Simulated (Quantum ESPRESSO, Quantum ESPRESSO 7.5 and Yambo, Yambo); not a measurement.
# Excitons of BaS (Fm-3m) on ever denser meshes

How far does the k mesh set the exciton binding of BaS (Fm-3m)?

Program: Quantum ESPRESSO 7.5 and Yambo 5.3.0. Level of theory: PBE and many-body steps on it, plane waves. Results are calculated unless marked as measured.

Most raw output is cut from this account.

## 1. The structure

Symmetry: Fm-3m, No. 225, cubic system. The conventional cell has a = 6.388 Å, b = 6.388 Å, c = 6.388 Å, α = 90.00°, β = 90.00°, γ = 90.00°. Nearest to Ba lie 6 S at 3.19 Å. S has 6 Ba at 3.19 Å nearest. Farther neighbours and most contacts between anions are not listed.

The cell and positions come from the Crystallography Open Database and are kept as given unless a step says otherwise. Spin-orbit coupling is left out unless a step names it.

## 2. Empty states on the mesh, 4×4×4 mesh, 155 bands

This step: Quantum ESPRESSO 7.5; DFT, PBE, plane waves, norm-conserving pseudopotentials.

The sums over transitions need many empty states on a uniform mesh; this step solves for them.

pw.in

```
&control
  calculation = 'nscf'
  prefix = 'x'
  outdir = 'o'
  pseudo_dir = 'pseudo'
/
&system
  ibrav = 0
  nat = 2
  ntyp = 2
  ecutwfc = 40.0
  nbnd = 155
  force_symmorphic = .true.
/
&electrons
  conv_thr = 1e-9
  electron_maxstep = 80
  diago_full_acc = .true.
  diago_thr_init = 5e-6
/
ATOMIC_SPECIES
  Ba 137.33 Ba.upf
  S 32.06 S.upf
CELL_PARAMETERS angstrom
  0.0000000000 3.1937500000 3.1937500000
  3.1937500000 0.0000000000 3.1937500000
  3.1937500000 3.1937500000 0.0000000000
ATOMIC_POSITIONS crystal
  Ba 0.0000000000 0.0000000000 0.0000000000
  S 0.5000000000 0.5000000000 0.5000000000
K_POINTS automatic
  4 4 4 0 0 0
```

Started as:

```bash
OMP_NUM_THREADS=1 mpirun -n 4 pw.x -nk 4 -in pw.in > pw.out
```

The job ended after 6.9 s (4 MPI ranks of Arm Neoverse V1, shared host; peak memory 0.28 GiB; 27 s of CPU time).

Numbers from this step:

```yaml
gap: 2.146 eV
k_of_the_valence_top: 0, 0, 0
k_of_the_conduction_bottom: 0, -0.5, -0.5
least_direct_gap: 2.272 eV
k_points_computed: 8
lowest_point_of_the_top_converged_band_above_the_valence_top: 89.8133 eV
```

On this mesh the gap is 2.146 eV.

The density comes from a self-consistent run that is not shown.

## 3. Conversion and set-up

This step: Yambo 5.3.0; conversion and set-up on PBE, plane waves, norm-conserving pseudopotentials.

The states are converted to the many-body program's format and the q mesh is built.

Started as:

```bash
(cd o/x.save; p2y > p2y.log; mv SAVE ../..); yambo > setup.log
```

## 4. Screening and self-energy, 4×4×4 mesh, 155 bands, screening to 163.3 eV

Now the one-shot GW correction: screening in the RPA, then the self-energy of the levels asked for.

This step: G0W0 on PBE, plane waves, norm-conserving pseudopotentials.

gw1.in

```
HF_and_locXC
gw0
dyson
ppa
em1d
rim_cut
RandQpts= 1000000
RandGvec= 1 RL
EXXRLvcs= 40 Ry
VXCRLvcs= 160 Ry
Chimod= "HARTREE"
% BndsRnXp
 1 | 155 |
%
NGsBlkXp= 12 Ry
% LongDrXp
 1 | 1 | 1 |
%
% GbndRnge
 1 | 155 |
%
DysSolver= "n"
ExtendOut
PPAPntXp= 27.21138 eV
% QPkrange
 1 | 1 | 7 | 10 |
 7 | 7 | 7 | 10 |
%
```

Started as:

```bash
OMP_NUM_THREADS=1 mpirun -n 4 yambo -F gw1.in -J gw1 -C gw1 > gw1.log
```

This step gave:

| Property | Result |
| --- | --- |
| G0W0 gap on the points computed | 3.560 eV |
| starting gap on the mesh | 2.146 eV |
| k of the valence top | 0, 0, 0 |
| k of the conduction bottom | 0, -0.5, -0.5 |
| least direct G0W0 gap on the computed points | 3.705 eV |

The gap on the mesh goes from 2.15 eV to 3.56 eV, a correction of +1.41 eV.

The gap opens by 1.414 eV; the next steps shift the empty bands rigidly by 1.433 eV, the correction at the start's least direct gap.

## 5. Empty states on the mesh, 4×4×4 mesh, 23 bands

This step: Quantum ESPRESSO 7.5; DFT, PBE, plane waves, norm-conserving pseudopotentials.

Changes to pw.in since step 2:

```diff
@@ -11,3 +11,3 @@
   ecutwfc = 40.0
-  nbnd = 155
+  nbnd = 23
   force_symmorphic = .true.
```

Started as:

```bash
OMP_NUM_THREADS=1 mpirun -n 4 pw.x -nk 4 -in pw.in > pw.out
```

It took 1.5 s on 4 MPI ranks; peak memory 0.05 GiB.

Numbers from this step:

* gap: 2.146 eV
* k of the valence top: 0, 0, 0
* k of the conduction bottom: 0, -0.5, -0.5
* least direct gap: 2.272 eV
* k points computed: 8
* lowest point of the top converged band, above the valence top: 16.21 eV

On this mesh the gap is 2.146 eV.

## 6. Conversion and set-up

This step: Yambo 5.3.0; conversion and set-up on PBE, plane waves, norm-conserving pseudopotentials.

Started as:

```bash
(cd o/x.save; p2y > p2y.log; mv SAVE ../..); yambo > setup.log
```

## 7. Excitons

Optical absorption needs the electron-hole interaction, solved here in a basis of vertical transitions on the mesh.

This step: Bethe-Salpeter equation on PBE with a scissors shift, plane waves, norm-conserving pseudopotentials.

bse3.in

```
optics
bss
bse
em1s
dipoles
rim_cut
RandQpts= 1000000
RandGvec= 1 RL
Chimod= "HARTREE"
BSKmod= "SEX"
BSEmod= "resonant"
BSSmod= "d"
BSENGexx= 20 Ry
BSENGBlk= 4 Ry
% BSEQptR
 1 | 1 |
%
% BSEBands
 6 | 12 |
%
% BEnRange
 0 | 6 | eV
%
% BDmRange
 0.1 | 0.1 | eV
%
BEnSteps= 121
% BLongDir
 1 | 0 | 0 |
%
% BndsRnXs
 2 | 23 |
%
NGsBlkXs= 4 Ry
% LongDrXs
 1 | 1 | 1 |
%
% KfnQP_E
 1.433 | 1.0 | 1.0 |
%
WRbsWF
FFTGvecs= 30 Ry
```

Started as:

```bash
OMP_NUM_THREADS=1 mpirun -n 4 yambo -F bse3.in -J bse3 -C bse3 > bse3.log
```

This step gave:

| Property | Result |
| --- | --- |
| transitions in the window | 768 |
| direct gap of the transition levels | 3.705 eV |
| lowest state | 3.209 eV |
| first strong exciton (over a fiftieth of the strongest listed) | 3.225 eV |
| binding of the lowest state below the direct gap | 0.4962 eV |
| Coulomb term of one mesh cell | 0.5410 eV |

The binding is 0.92 times the screened Coulomb term of one mesh cell (0.54 eV), so it is not shown settled.

The lowest state lies at 3.209 eV, 0.496 eV under the direct gap.

Lines within 3 meV are set at the lowest of them, and the highest group, which the list may cut short, is left out. Exciton lines, with heights relative to the strongest:

```csv
position (eV),lines merged,"strength, relative"
3.209,3,0.0
3.225,3,100
3.588,2,0.0
3.592,1,0.0
3.906,3,0.0
3.935,3,98
3.961,3,0.0
3.980,3,0.0
```

The ε₂ has structure finer than the step of the table below, so its rows give means over 0.2 eV, whole bins alone (the curve runs from 0 to 6 eV). Peaks (eV: height): BSE 3.25: 6.69, 3.95: 6.96, 4.55: 6.24, 4.90: 8.15, 5.70: 11.3; no electron-hole interaction 3.70: 4.14, 4.40: 4.94, 5.50: 7.75.

Field along x; broadening 0.1 eV; transition window only. Limits: finite bands, cutoff and mesh; no spin-orbit coupling; exciton not shown settled in the k mesh. The ε₂ by photon energy; means over each step:

```csv
photon energy (eV),BSE,no electron-hole interaction
0.2,0.0317,0.0214
0.4,0.0349,0.0231
0.6,0.0386,0.0250
0.8,0.0430,0.0272
1.0,0.0483,0.0297
1.2,0.0548,0.0327
1.4,0.0630,0.0362
1.6,0.0735,0.0404
1.8,0.0876,0.0456
2.0,0.107,0.0521
2.2,0.137,0.0605
2.4,0.185,0.0717
2.6,0.277,0.0877
2.8,0.506,0.112
3.0,1.47,0.155
3.2,5.42,0.247
3.4,2.39,0.539
3.6,1.26,2.26
3.8,3.26,2.49
4.0,4.96,0.846
4.2,1.70,1.27
4.4,2.52,4.01
4.6,5.38,1.76
4.8,5.68,0.988
5.0,6.05,2.16
5.2,2.44,2.38
5.4,2.37,4.87
5.6,7.71,5.28
5.8,8.35,1.83
```

The program warns that the window of bands cuts a degenerate level, which breaks the symmetry of states and spectrum.

## 8. Triplet (no exchange term)

bse4.in, as its differences from bse3.in of step 7:

```diff
@@ -12,3 +12,3 @@
 BSSmod= "d"
-BSENGexx= 20 Ry
+BSENGexx= 1 RL
 BSENGBlk= 4 Ry
```

Started as:

```bash
OMP_NUM_THREADS=1 mpirun -n 4 yambo -F bse4.in -J bse4,bse3_W -C bse4 > bse4.log
```

The lowest triplet lies at 3.177 eV; without spin-orbit coupling triplets are dark, so no spectrum is read.

The program warns that the window of bands cuts a degenerate level, which breaks the symmetry of states and spectrum.

## 9. Empty states on the mesh, 6×6×6 mesh, 23 bands

This step: Quantum ESPRESSO 7.5; DFT, PBE, plane waves, norm-conserving pseudopotentials.

Changes to pw.in since step 5:

```diff
@@ -31,2 +31,2 @@
 K_POINTS automatic
-  4 4 4 0 0 0
+  6 6 6 0 0 0
```

Started as:

```bash
OMP_NUM_THREADS=1 mpirun -n 4 pw.x -nk 4 -in pw.in > pw.out
```

Wall time 2.3 s (4 MPI ranks); peak memory 0.19 GiB; 8.8 s of CPU time.

This step gave:

```
gap                                                           : 2.146 eV
k of the valence top                                          : 0, 0, 0
k of the conduction bottom                                    : 0, -0.5, -0.5
least direct gap                                              : 2.272 eV
k points computed                                             : 16
lowest point of the top converged band, above the valence top : 16.11 eV
```

On this mesh the gap is 2.146 eV.

## 10. Conversion and set-up

This step: Yambo 5.3.0; conversion and set-up on PBE, plane waves, norm-conserving pseudopotentials.

Started as:

```bash
(cd o/x.save; p2y > p2y.log; mv SAVE ../..); yambo > setup.log
```

## 11. k mesh (6×6×6)

This step: Bethe-Salpeter equation on PBE with a scissors shift, plane waves, norm-conserving pseudopotentials.

bse6.in, as its differences from bse4.in of step 8:

```diff
@@ -12,3 +12,3 @@
 BSSmod= "d"
-BSENGexx= 1 RL
+BSENGexx= 20 Ry
 BSENGBlk= 4 Ry
@@ -18,3 +18,3 @@
 % BSEBands
- 6 | 12 |
+ 6 | 9 |
 %
```

Started as:

```bash
OMP_NUM_THREADS=1 mpirun -n 4 yambo -F bse6.in -J bse6 -C bse6 > bse6.log
```

This step gave:

```yaml
transitions_in_the_window: 648
direct_gap_of_the_transition_levels: 3.705 eV
lowest_state: 3.345 eV
first_strong_exciton_over_a_fiftieth_of_the_strongest_listed: 3.353 eV
binding_of_the_lowest_state_below_the_direct_gap: 0.3607 eV
coulomb_term_of_one_mesh_cell: 0.3783 eV
```

The binding is 0.95 times the screened Coulomb term of one mesh cell (0.38 eV), so it is not shown settled.

The lowest state lies at 3.345 eV, 0.361 eV under the direct gap.

The window of bands is narrower than in the first exciton run, so this row is not like for like with it.

## 12. Triplet (no exchange term)

bse7.in, as its differences from bse6.in of step 11:

```diff
@@ -12,3 +12,3 @@
 BSSmod= "d"
-BSENGexx= 20 Ry
+BSENGexx= 1 RL
 BSENGBlk= 4 Ry
```

Started as:

```bash
OMP_NUM_THREADS=1 mpirun -n 4 yambo -F bse7.in -J bse7,bse6_W -C bse7 > bse7.log
```

The lowest triplet lies at 3.329 eV; without spin-orbit coupling triplets are dark, so no spectrum is read.

## 13. Empty states on the mesh, 8×8×8 mesh, 23 bands

This step: Quantum ESPRESSO 7.5; DFT, PBE, plane waves, norm-conserving pseudopotentials.

Changes to pw.in since step 9:

```diff
@@ -31,2 +31,2 @@
 K_POINTS automatic
-  6 6 6 0 0 0
+  8 8 8 0 0 0
```

Started as:

```bash
OMP_NUM_THREADS=1 mpirun -n 4 pw.x -nk 4 -in pw.in > pw.out
```

The job ended after 3.7 s (4 MPI ranks; peak memory 0.19 GiB).

Numbers from this step:

* gap: 2.146 eV
* k of the valence top: 0, 0, 0
* k of the conduction bottom: 0, -0.5, -0.5
* least direct gap: 2.272 eV
* k points computed: 29
* lowest point of the top converged band, above the valence top: 15.68 eV

On this mesh the gap is 2.146 eV.

## 14. Conversion and set-up

This step: Yambo 5.3.0; conversion and set-up on PBE, plane waves, norm-conserving pseudopotentials.

Started as:

```bash
(cd o/x.save; p2y > p2y.log; mv SAVE ../..); yambo > setup.log
```

## 15. k mesh (8×8×8)

This step: Bethe-Salpeter equation on PBE with a scissors shift, plane waves, norm-conserving pseudopotentials.

bse9.in, as its differences from bse7.in of step 12:

```diff
@@ -12,3 +12,3 @@
 BSSmod= "d"
-BSENGexx= 1 RL
+BSENGexx= 20 Ry
 BSENGBlk= 4 Ry
@@ -18,3 +18,3 @@
 % BSEBands
- 6 | 9 |
+ 6 | 10 |
 %
```

Started as:

```bash
OMP_NUM_THREADS=1 mpirun -n 4 yambo -F bse9.in -J bse9 -C bse9 > bse9.log
```

Numbers from this step:

```
transitions in the window                                      : 3072
direct gap of the transition levels                            : 3.705 eV
lowest state                                                   : 3.412 eV
first strong exciton (over a fiftieth of the strongest listed) : 3.422 eV
binding of the lowest state below the direct gap               : 0.2933 eV
Coulomb term of one mesh cell                                  : 0.2854 eV
```

The binding is 1.0 times the screened Coulomb term of one mesh cell (0.29 eV), so it is not shown settled.

The lowest state lies at 3.412 eV, 0.293 eV under the direct gap.

The window of bands is narrower than in the first exciton run, so this row is not like for like with it.

The program warns that the window of bands cuts a degenerate level, which breaks the symmetry of states and spectrum.

## 16. Triplet (no exchange term)

bse10.in, as its differences from bse9.in of step 15:

```diff
@@ -12,3 +12,3 @@
 BSSmod= "d"
-BSENGexx= 20 Ry
+BSENGexx= 1 RL
 BSENGBlk= 4 Ry
```

Started as:

```bash
OMP_NUM_THREADS=1 mpirun -n 4 yambo -F bse10.in -J bse10,bse9_W -C bse10 > bse10.log
```

The lowest triplet lies at 3.392 eV; without spin-orbit coupling triplets are dark, so no spectrum is read.

The program warns that the window of bands cuts a degenerate level, which breaks the symmetry of states and spectrum.

## 17. Empty states on the mesh, 10×10×10 mesh, 23 bands

This step: Quantum ESPRESSO 7.5; DFT, PBE, plane waves, norm-conserving pseudopotentials.

Changes to pw.in since step 13:

```diff
@@ -31,2 +31,2 @@
 K_POINTS automatic
-  8 8 8 0 0 0
+  10 10 10 0 0 0
```

Started as:

```bash
OMP_NUM_THREADS=1 mpirun -n 4 pw.x -nk 4 -in pw.in > pw.out
```

Elapsed: 5.3 s, on 4 MPI ranks; peak memory 0.19 GiB; 21 s of CPU time.

Numbers from this step:

```
gap                                                           : 2.146 eV
k of the valence top                                          : 0, 0, 0
k of the conduction bottom                                    : 0, -0.5, -0.5
least direct gap                                              : 2.272 eV
k points computed                                             : 47
lowest point of the top converged band, above the valence top : 15.72 eV
```

On this mesh the gap is 2.146 eV.

## 18. Conversion and set-up

This step: Yambo 5.3.0; conversion and set-up on PBE, plane waves, norm-conserving pseudopotentials.

Started as:

```bash
(cd o/x.save; p2y > p2y.log; mv SAVE ../..); yambo > setup.log
```

## 19. k mesh (10×10×10)

This step: Bethe-Salpeter equation on PBE with a scissors shift, plane waves, norm-conserving pseudopotentials.

bse12.in, as its differences from bse10.in of step 16:

```diff
@@ -12,3 +12,3 @@
 BSSmod= "d"
-BSENGexx= 1 RL
+BSENGexx= 20 Ry
 BSENGBlk= 4 Ry
@@ -18,3 +18,3 @@
 % BSEBands
- 6 | 10 |
+ 6 | 9 |
 %
```

Started as:

```bash
OMP_NUM_THREADS=1 mpirun -n 4 yambo -F bse12.in -J bse12 -C bse12 > bse12.log
```

This step gave:

```yaml
transitions_in_the_window: 3000
direct_gap_of_the_transition_levels: 3.705 eV
lowest_state: 3.452 eV
first_strong_exciton_over_a_fiftieth_of_the_strongest_listed: 3.462 eV
binding_of_the_lowest_state_below_the_direct_gap: 0.2529 eV
coulomb_term_of_one_mesh_cell: 0.2285 eV
```

The binding is 1.1 times the screened Coulomb term of one mesh cell (0.23 eV), so it is not shown settled.

The lowest state lies at 3.452 eV, 0.253 eV under the direct gap.

The ε₂ has structure finer than the step of the table below, so its rows give means over 0.2 eV, whole bins alone (the curve runs from 0 to 6 eV). Peaks (eV: height): BSE 3.50: 3.69, 4.40: 2.99; no electron-hole interaction 4.30: 2.15, 5.20: 2.71, 5.45: 2.73, 5.95: 2.21.

Field along x; broadening 0.1 eV; transition window only. Limits: finite bands, cutoff and mesh; no spin-orbit coupling; exciton not shown settled in the k mesh. Table of ε₂ by photon energy; means over each step:

```csv
photon energy (eV),BSE,no electron-hole interaction
0.2,0.0130,0.00897
0.4,0.0144,0.00977
0.6,0.0161,0.0107
0.8,0.0182,0.0118
1.0,0.0206,0.0130
1.2,0.0236,0.0144
1.4,0.0274,0.0162
1.6,0.0322,0.0183
1.8,0.0385,0.0208
2.0,0.0471,0.0240
2.2,0.0591,0.0280
2.4,0.0771,0.0332
2.6,0.106,0.0404
2.8,0.159,0.0505
3.0,0.275,0.0661
3.2,0.662,0.0931
3.4,2.61,0.153
3.6,3.34,0.377
3.8,3.14,0.831
4.0,2.37,1.38
4.2,1.84,1.94
4.4,2.63,1.86
4.6,2.08,1.92
4.8,2.22,2.20
5.0,1.82,2.46
5.2,1.71,2.58
5.4,1.37,2.51
5.6,1.46,2.05
5.8,1.37,1.80
```

The window of bands is narrower than in the first exciton run, so this row is not like for like with it.

## 20. Triplet (no exchange term)

bse13.in, as its differences from bse12.in of step 19:

```diff
@@ -12,3 +12,3 @@
 BSSmod= "d"
-BSENGexx= 20 Ry
+BSENGexx= 1 RL
 BSENGBlk= 4 Ry
```

Started as:

```bash
OMP_NUM_THREADS=1 mpirun -n 4 yambo -F bse13.in -J bse13,bse12_W -C bse13 > bse13.log
```

The lowest triplet lies at 3.434 eV; without spin-orbit coupling triplets are dark, so no spectrum is read.

## 21. Spectrum in a wider window

bse14.in

```
optics
bss
bse
em1s
dipoles
rim_cut
RandQpts= 1000000
RandGvec= 1 RL
Chimod= "HARTREE"
BSKmod= "SEX"
BSEmod= "resonant"
BSSmod= "h"
BSENGexx= 20 Ry
BSENGBlk= 4 Ry
% BSEQptR
 1 | 1 |
%
% BSEBands
 6 | 14 |
%
% BEnRange
 0 | 9 | eV
%
% BDmRange
 0.1 | 0.1 | eV
%
BEnSteps= 181
% BLongDir
 1 | 0 | 0 |
%
% BndsRnXs
 2 | 23 |
%
NGsBlkXs= 4 Ry
% LongDrXs
 1 | 1 | 1 |
%
% KfnQP_E
 1.433 | 1.0 | 1.0 |
%
BSHayTrs= -0.02
FFTGvecs= 30 Ry
```

Started as:

```bash
OMP_NUM_THREADS=1 mpirun -n 4 yambo -F bse14.in -J bse14,bse12_W -C bse14 > bse14.log
```

Numbers from this step:

```yaml
transitions_in_the_window: 18000
direct_gap_of_the_transition_levels: 3.705 eV
```

## 22. The runs together

```csv
run,mesh,transitions,broadening (eV),direct gap (eV),lowest state (eV),binding (eV),mesh cell's term (eV),tallest peak (eV),height
excitons,4×4×4,768,0.1,3.705,3.209,0.496,0.541,5.70,11.3
triplet (no exchange term),4×4×4,768,0.1,3.705,3.177,0.528,0.541,-,-
k mesh (6×6×6),6×6×6,648,0.1,3.705,3.345,0.361,0.378,4.20,5.13
triplet (no exchange term),6×6×6,648,0.1,3.705,3.329,0.377,0.378,-,-
k mesh (8×8×8),8×8×8,3072,0.1,3.705,3.412,0.293,0.285,3.90,4.53
triplet (no exchange term),8×8×8,3072,0.1,3.705,3.392,0.313,0.285,-,-
k mesh (10×10×10),10×10×10,3000,0.1,3.705,3.452,0.253,0.228,3.50,3.69
triplet (no exchange term),10×10×10,3000,0.1,3.705,3.434,0.271,0.228,-,-
spectrum in a wider window,10×10×10,18000,0.1,3.705,-,-,-,6.10,10.4
```

## 23. What came out

```json
{
 "excitons": "lowest state 3.209 eV (not settled in the k mesh)",
 "triplet (no exchange term)": "lowest state 3.434 eV (not settled in the k mesh)",
 "k mesh (6×6×6)": "lowest state 3.345 eV (not settled in the k mesh)",
 "k mesh (8×8×8)": "lowest state 3.412 eV (not settled in the k mesh)",
 "k mesh (10×10×10)": "lowest state 3.452 eV (not settled in the k mesh)",
 "spectrum in a wider window": "tallest peak 6.1 eV"
}
```

What this shows: On the 4×4×4 mesh the lowest exciton lies at 3.209 eV, 0.496 eV below the direct gap; one cell of the mesh carries a screened Coulomb term of 0.54 eV, so this binding is not shown settled. That state is dark or weak; the first strong one lies at 3.225 eV. Bindings below are those of the lowest state. Triplet (no exchange term), against «excitons (4×4×4)»: the lowest state moves by −0.032 eV (keys changed: BSENGexx). Triplets are dark. k mesh (6×6×6), against «excitons (4×4×4)»: the lowest state moves by +0.136 eV (keys changed: BSEBands, the mesh and the band window). Triplet (no exchange term), against «k mesh (6×6×6)»: the lowest state moves by −0.016 eV (keys changed: BSENGexx). Triplets are dark. k mesh (8×8×8), against «k mesh (6×6×6)»: the lowest state moves by +0.067 eV (keys changed: BSEBands, the mesh and the band window). Triplet (no exchange term), against «k mesh (8×8×8)»: the lowest state moves by −0.020 eV (keys changed: BSENGexx). Triplets are dark. k mesh (10×10×10), against «k mesh (8×8×8)»: the lowest state moves by +0.040 eV (keys changed: BSEBands, the mesh and the band window). Triplet (no exchange term), against «k mesh (10×10×10)»: the lowest state moves by −0.018 eV (keys changed: BSENGexx). Triplets are dark. Spectrum in a wider window, against «k mesh (10×10×10)»: the tallest peak goes from 3.50 eV to 6.10 eV (keys changed: BSEBands, BSSmod, BEnSteps, BEnRange, BSHayTrs and the band window). A rigid shift treats all transitions alike. In the G0W0 table the openings from the upper filled bands to the empty bands at the same k run from +1.32 to +1.95 eV (median +1.54), where the shift is +1.43 eV, so peaks stand off by such differences. Lines within a few meV of each other can be one level split by numerical noise, or distinct levels. Screening is static and electronic alone, and only transitions inside the band window count. The many-body steps are scalar-relativistic: spin-orbit coupling is not in them.

[Paths, hosts, dates, memory and timing lines, banners, echoed tables and standing remarks are left out of the program output.]

[Logs are printed without paths, hosts, clocks, repeated set-up lines and the standing remarks that a program may print on its own settings, such as how far it seeks lower states.]

[Runs of the session that timed out or met a known fault of the program may be left out.]

[Hosts, paths, dates, database ids (printed as entryN), source tags and the programs' standing remarks are cut or masked in the printed files.]
